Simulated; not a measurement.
## Charge state +1 of Ag_Si in SiO2 (P3_121)

One charge state (+1) of a substitutional impurity in SiO2 (P3_121), run in a cell of 72 host atoms with 1 Si taken out and 1 Ag put in.

Main program and level: unnamed code; plane-wave PAW DFT, r2SCAN; relaxation and single points of a defect supercell at fixed charge in a uniform background.

## Step 1: Set-up

The cell holds 72 atoms: 23 Si, 48 O and 1 Ag. Its edges and angles: a = 9.842 Å, b = 9.842 Å, c = 10.833 Å, α = 90.0°, β = 90.0°, γ = 120.0°. It derives from SiO2 (space group P3_121). Nearest the centre at fractional (0.266, 0.266, 0.500): Ag10 at 0.00 Å, O9 at 1.61 Å, O14 at 1.61 Å, O16 at 1.62 Å, O4 at 1.62 Å, Si30 at 3.06 Å, Si38 at 3.06 Å, Si12 at 3.06 Å. The cell carries charge +1.

Structure file:

```xyz
72
Lattice="9.8422 0.0000 0.0000 -4.9211 8.5236 0.0000 0.0000 0.0000 10.8331" Properties=species:S:1:pos:R:3 pbc="T T T"
Si    1.3066    2.2631    0.0000
Si   -1.1539    1.9987    3.6110
Si    2.3079    0.0000    1.8055
O     0.3072    1.7610    4.2497
O     0.7818    3.6474    0.6387
O    -1.0891    3.1152    2.4442
O     1.3715    1.1466    1.1668
O     3.2424    0.6144    2.9723
O     2.7678    2.5008    4.7778
Ag    1.3066    2.2631    5.4165
Si   -1.1539    1.9987    9.0276
Si    2.3079    0.0000    7.2220
O     0.3072    1.7610    9.6663
O     0.7818    3.6474    6.0552
O    -1.0891    3.1152    7.8608
O     1.3715    1.1466    6.5833
O     3.2424    0.6144    8.3889
O     2.7678    2.5008   10.1944
Si   -1.1539    6.5249    0.0000
Si   -3.6145    6.2605    3.6110
Si   -0.1527    4.2618    1.8055
O    -2.1533    6.0228    4.2497
O    -1.6787    7.9092    0.6387
O    -3.5496    7.3770    2.4442
O    -1.0891    5.4084    1.1668
O     0.7818    4.8762    2.9723
O     0.3072    6.7626    4.7778
Si   -1.1539    6.5249    5.4165
Si   -3.6145    6.2605    9.0276
Si   -0.1527    4.2618    7.2220
O    -2.1533    6.0228    9.6663
O    -1.6787    7.9092    6.0552
O    -3.5496    7.3770    7.8608
O    -1.0891    5.4084    6.5833
O     0.7818    4.8762    8.3889
O     0.3072    6.7626   10.1944
Si    6.2277    2.2631    0.0000
Si    3.7672    1.9987    3.6110
Si    7.2290    0.0000    1.8055
O     5.2283    1.7610    4.2497
O     5.7029    3.6474    0.6387
O     3.8320    3.1152    2.4442
O     6.2926    1.1466    1.1668
O     8.1635    0.6144    2.9723
O     7.6889    2.5008    4.7778
Si    6.2277    2.2631    5.4165
Si    3.7672    1.9987    9.0276
Si    7.2290    0.0000    7.2220
O     5.2283    1.7610    9.6663
O     5.7029    3.6474    6.0552
O     3.8320    3.1152    7.8608
O     6.2926    1.1466    6.5833
O     8.1635    0.6144    8.3889
O     7.6889    2.5008   10.1944
Si    3.7672    6.5249    0.0000
Si    1.3066    6.2605    3.6110
Si    4.7684    4.2618    1.8055
O     2.7678    6.0228    4.2497
O     3.2424    7.9092    0.6387
O     1.3715    7.3770    2.4442
O     3.8320    5.4084    1.1668
O     5.7029    4.8762    2.9723
O     5.2283    6.7626    4.7778
Si    3.7672    6.5249    5.4165
Si    1.3066    6.2605    9.0276
Si    4.7684    4.2618    7.2220
O     2.7678    6.0228    9.6663
O     3.2424    7.9092    6.0552
O     1.3715    7.3770    7.8608
O     3.8320    5.4084    6.5833
O     5.7029    4.8762    8.3889
O     5.2283    6.7626   10.1944
```

Screening for the image-charge correction: ε∞ = (2.49, 2.49, 2.52), ε0 = (4.64, 4.64, 4.86), computed on the host (DFPT, PBEsol, on the r2SCAN cell), and a cell off the functional's own equilibrium shifts the ionic part.

The cell's shortest repeat is 9.8 Å.

## Step 2: Geometry, r2SCAN

Each atom starts 0.05 Å or so off its site in a random direction: a symmetric start keeps its symmetry, and would miss off-centre moves and Jahn–Teller distortions. Forces are taken at one point at (¼, ¼, ¼). The cell holds 1 electron fewer than the neutral one, with a uniform background that keeps it neutral on the whole.

qp1.relax/input.yaml reads:

```yaml
crystal:
  lattice:
    - [4.92110207, 0.0, 0.0]
    - [-2.46055103, 4.2617994, 0.0]
    - [0.0, 0.0, 5.41653476]
  atoms:
    - { symbol: Si, position: [0.53102872, 0.53102872, 0.0] }
    - { symbol: Si, position: [0.0, 0.46897128, 0.66666667] }
    - { symbol: Si, position: [0.46897128, 0.0, 0.33333333] }
    - { symbol: O, position: [0.26903805, 0.413213, 0.78458424] }
    - { symbol: O, position: [0.586787, 0.85582505, 0.11791757] }
    - { symbol: O, position: [0.14417495, 0.73096195, 0.4512509] }
    - { symbol: O, position: [0.413213, 0.26903805, 0.21541576] }
    - { symbol: O, position: [0.73096195, 0.14417495, 0.5487491] }
    - { symbol: O, position: [0.85582505, 0.586787, 0.88208243] }
  supercell: [2, 2, 2]
  defects: [{ substitution: { at: 9, symbol: Ag } }]
total_charge: 1
basis:
  ecutwfc: 500
  xc_grid: 2
hamiltonian:
  xc: r2scan
  pseudopotentials: { kind: paw, paw: { folder: soft_1 } }
kpoints:
  mp_grid: { grid: [1, 1, 1], shift: [0.25, 0.25, 0.25] }
scf:
  occupations: { method: fixed }
  max_iter: 100
output:
  forces: true
  charged_corrections: { epsilon: [2.49, 2.49, 2.52], static_epsilon: [4.64, 4.64, 4.86] }
relax:
  f_tol: 0.02
  max_steps: 80
  random_displacement: { amplitude: 0.05, seed: 4182 }
checkpoint:
  write: "../qp1.relax.run"
  compress: false
  write_wavefunctions: true
  write_every: 100000
```

Started as:

```
$ dft run input.yaml --threads 4 --pin off --max-ram 15073MiB --backend cpu --events-out ev --progress --plain --runs-dir out
```

Numbers of over 12 decimals in the logs are rounded to 6 here.

What it wrote:

```text
[... repeated set-up lines and file paths are left out, and long positions are rounded to six places ...]
Engine: dft, x86_64-unknown-linux-gnu
Pseudopotentials: kind: paw
Pseudopotential: Si, paw, valence charge 4, recommended cutoff 500 eV (meta_gga), soft_1/Si.paw
Pseudopotential: O, paw, valence charge 6, recommended cutoff 500 eV (meta_gga), soft_1/O.paw
Pseudopotential: Ag, paw, valence charge 19, recommended cutoff 500 eV (meta_gga), soft_1/Ag.paw
Functional definition: r2SCAN
  parameter k0 = 0.174
  parameter k1 = 0.065
  parameter a1 = 4.9479
  exchange = r2scan_x(k0 = k0, k1 = k1, a1 = a1)
  correlation = r2scan_c
Crystal: 72 atoms, lattice volume = 908.797 Å³
Basis set: ecut = 500 eV, 23025 PW (Γ), exchange–correlation on 144×144×160 points (8 copies of the dense FFT grid, shifted against one another)
Bands: 271, of which v1, the nominal top of the filled ones, is band 199 counted from 1 (198 counted from 0)
Symmetry: 1 space group operations
k-points: 1
Non-local potential: Si, projectors of the file, l = 0: 2, l = 1: 2, l = 2: 1
Non-local potential: O, projectors of the file, l = 0: 2, l = 1: 2, l = 2: 1
Non-local potential: Ag, projectors of the file, l = 0: 3, l = 1: 2, l = 2: 2, l = 3: 1
PAW form: soft (Blöchl's): semilocal exchange-correlation on the pseudo side does not see the compensation charge
PAW frozen core: Si, regenerated for the run's functional (the file was generated under x = pbe(κ = 0.804, μ = 0.219515), c = pbe(β = 0.066725))
PAW frozen core: O, regenerated for the run's functional (the file was generated under x = pbe(κ = 0.804, μ = 0.219515), c = pbe(β = 0.066725))
PAW frozen core: Ag, regenerated for the run's functional (the file was generated under x = pbe(κ = 0.804, μ = 0.219515), c = pbe(β = 0.066725))
PAW one-centre angular grid: Si, 302 points (default); XC on 160 Gauss nodes
PAW one-centre angular grid: O, 302 points (default); XC on 160 Gauss nodes
PAW one-centre angular grid: Ag, 590 points (default); XC on 160 Gauss nodes
Initial density: superposition of atomic densities (chi_scale 0.1, normalization cell, long waves kept (reshape's long-wave potential 0.52 eV rms))
Initial wavefunctions: pseudopotential atomic-orbital guess
Functional: x = r2scan, c = r2scan; τ floored in thin density (d = 2e-4 eV/Å³)
SCF iter   1: F=—  HF=-49695.046744 eV  |F-HF|=—  |Δ(HF+E_count)|=         —  Δρ=1.32e-1  dr2=1.44e2  dr2_τ=1.64e1  ethr=3.10e-3  ⟨swp⟩=4.0  Hψ=878  notcnv=0  defer=70
preconditioner: auto → Resta (q_TF=auto, 2.378 Å⁻¹)  ε∞=2.6  [insulator: Δε(μ)=0.036 eV  Ē_g=19.076 eV  n_scr=212 (ndim 8)  ℏωp=24.3 eV  f_vac=0.007  ε∞_Penn≈2.6]
SCF iter   2: F=—  HF=-49661.062576 eV  |F-HF|=—  |Δ(HF+E_count)|=    3.40e1  Δρ=4.60e-2  dr2=9.41e0  dr2_τ=2.93e0  ethr=3.10e-3  ⟨swp⟩=4.0  Hψ=631  notcnv=0  defer=70
SCF iter   3: F=—  HF=-49664.242601 eV  |F-HF|=—  |Δ(HF+E_count)|=    3.18e0  Δρ=2.66e-2  dr2=3.06e0  dr2_τ=3.45e-1  ethr=2.36e-3  ⟨swp⟩=2.0  Hψ=281  notcnv=0  defer=70
SCF iter   4: F=—  HF=-49664.924269 eV  |F-HF|=—  |Δ(HF+E_count)|=   6.82e-1  Δρ=2.10e-2  dr2=2.34e0  dr2_τ=3.16e-1  ethr=7.70e-4  ⟨swp⟩=3.0  Hψ=408  notcnv=0  defer=70
SCF iter   5: F=—  HF=-49664.826406 eV  |F-HF|=—  |Δ(HF+E_count)|=   9.79e-2  Δρ=1.90e-2  dr2=2.24e0  dr2_τ=2.14e-1  ethr=5.87e-4  ⟨swp⟩=3.0  Hψ=477  notcnv=0  defer=70
SCF iter   6: F=—  HF=-49664.650595 eV  |F-HF|=—  |Δ(HF+E_count)|=   1.76e-1  Δρ=1.27e-2  dr2=7.14e-1  dr2_τ=7.32e-2  ethr=5.64e-4  ⟨swp⟩=2.0  Hψ=208  notcnv=0  defer=70
SCF iter   7: F=—  HF=-49664.614086 eV  |F-HF|=—  |Δ(HF+E_count)|=   3.65e-2  Δρ=1.14e-2  dr2=5.23e-1  dr2_τ=3.36e-2  ethr=1.79e-4  ⟨swp⟩=2.0  Hψ=207  notcnv=0  defer=70
SCF iter   8: F=—  HF=-49664.680399 eV  |F-HF|=—  |Δ(HF+E_count)|=   6.63e-2  Δρ=1.55e-2  dr2=9.26e-1  dr2_τ=9.95e-2  ethr=1.31e-4  ⟨swp⟩=2.0  Hψ=405  notcnv=0  defer=70
SCF iter   9: F=—  HF=-49664.679769 eV  |F-HF|=—  |Δ(HF+E_count)|=   6.30e-4  Δρ=1.52e-2  dr2=9.28e-1  dr2_τ=4.73e-2  ethr=1.31e-4  ⟨swp⟩=2.0  Hψ=207  notcnv=0  defer=67
[...]
SCF iter  94: F=—  HF=-49664.603651 eV  |F-HF|=—  |Δ(HF+E_count)|=   8.02e-7  Δρ=1.99e-3  dr2=1.81e-2  dr2_τ=1.46e-3  ethr=2.30e-6  ⟨swp⟩=1.0  Hψ=205  notcnv=0  defer=66
SCF iter  95: F=—  HF=-49664.603641 eV  |F-HF|=—  |Δ(HF+E_count)|=   1.07e-5  Δρ=1.51e-3  dr2=1.02e-2  dr2_τ=8.41e-4  ethr=2.30e-6  ⟨swp⟩=1.0  Hψ=205  notcnv=0  defer=66
SCF iter  96: F=—  HF=-49664.603643 eV  |F-HF|=—  |Δ(HF+E_count)|=   2.62e-6  Δρ=1.67e-3  dr2=1.30e-2  dr2_τ=1.03e-3  ethr=2.30e-6  ⟨swp⟩=1.0  Hψ=205  notcnv=0  defer=66
SCF iter  97: F=—  HF=-49664.603630 eV  |F-HF|=—  |Δ(HF+E_count)|=   1.30e-5  Δρ=9.35e-4  dr2=4.37e-3  dr2_τ=3.31e-4  ethr=2.30e-6  ⟨swp⟩=1.0  Hψ=205  notcnv=0  defer=66
SCF iter  98: F=—  HF=-49664.603625 eV  |F-HF|=—  |Δ(HF+E_count)|=   5.02e-6  Δρ=1.91e-4  dr2=1.89e-4  dr2_τ=1.33e-5  ethr=1.10e-6  ⟨swp⟩=1.0  Hψ=480  notcnv=0
SCF iter  99: F=—  HF=-49664.603625 eV  |F-HF|=—  |Δ(HF+E_count)|=   1.78e-7  Δρ=1.15e-4  dr2=4.48e-5  dr2_τ=3.96e-6  ethr=4.74e-8  ⟨swp⟩=1.0  Hψ=480  notcnv=0
SCF iter 100: F=—  HF=-49664.603630 eV  |F-HF|=—  |Δ(HF+E_count)|=   4.88e-6  Δρ=9.46e-4  dr2=3.66e-3  dr2_τ=3.17e-4  ethr=1.13e-8  ⟨swp⟩=1.0  Hψ=480  notcnv=0  recentre
Error: did not converge after 100 iterations: dr2 = 3.66e-3 (threshold 1.00e-5), under the density mixer `msr1`, which `scf.mixing.algorithm: auto` chose by the deck's other keys (type `scf.mixing.algorithm: msr1` to keep it); [...]
```

Elapsed: 2.7 min, on 4 threads of Intel Xeon Platinum 8259CL at 2.50GHz (Skylake/Cascade Lake), shared host; peak memory 2 GiB.

Reading the cycles: dr2 is the Hartree energy of the density residual (eV), the measure of convergence; HF is the Harris–Foulkes estimate of the energy, which meets the free energy F at convergence.

Residual by cycle:

cycle, log10 residual and a bar from the least value:
```
        1        2.2 ##############################
       10       -0.3 ##############
       19       -0.3 ##############
       28       -0.8 ##########
       37        0.0 ################
       46       -0.4 #############
       55       -0.4 #############
       64       -0.6 ############
       73       -0.9 ##########
       82       -0.8 ###########
       91       -1.2 ########
      100       -2.4
```

No converged result was reached; the numbers in the log don't describe the system.

After 100 cycles the residual stands at 0.0037, against 0.54 at cycle 51 and a least value of 4.5e-5. The cap of 100 cycles in the input ended the loop.

The program's message: “Error: did not converge after 100 iterations: dr2 = 3.66e-3 (threshold 1.00e-5), under the density mixer `msr1`, which `scf.mixing.algorithm: auto` chose by the deck's other keys (type `scf.mixing.alg …”

(Part 1 of 2 ends here.)

[Logs are printed without paths, hosts, clocks, repeated set-up lines and the standing remarks that a program may print on its own settings, such as how far it seeks lower states.]

[Hosts, paths, dates, database ids (printed as entryN), source tags and the programs' standing remarks are cut or masked in the printed files.]

[A defect's name tells the site on which it was built; relaxed atoms can leave that site.]

[For some hosts the program warned that the k-mesh of the response run may be too coarse for force constants and the static dielectric constant; such warnings are not shown here.]
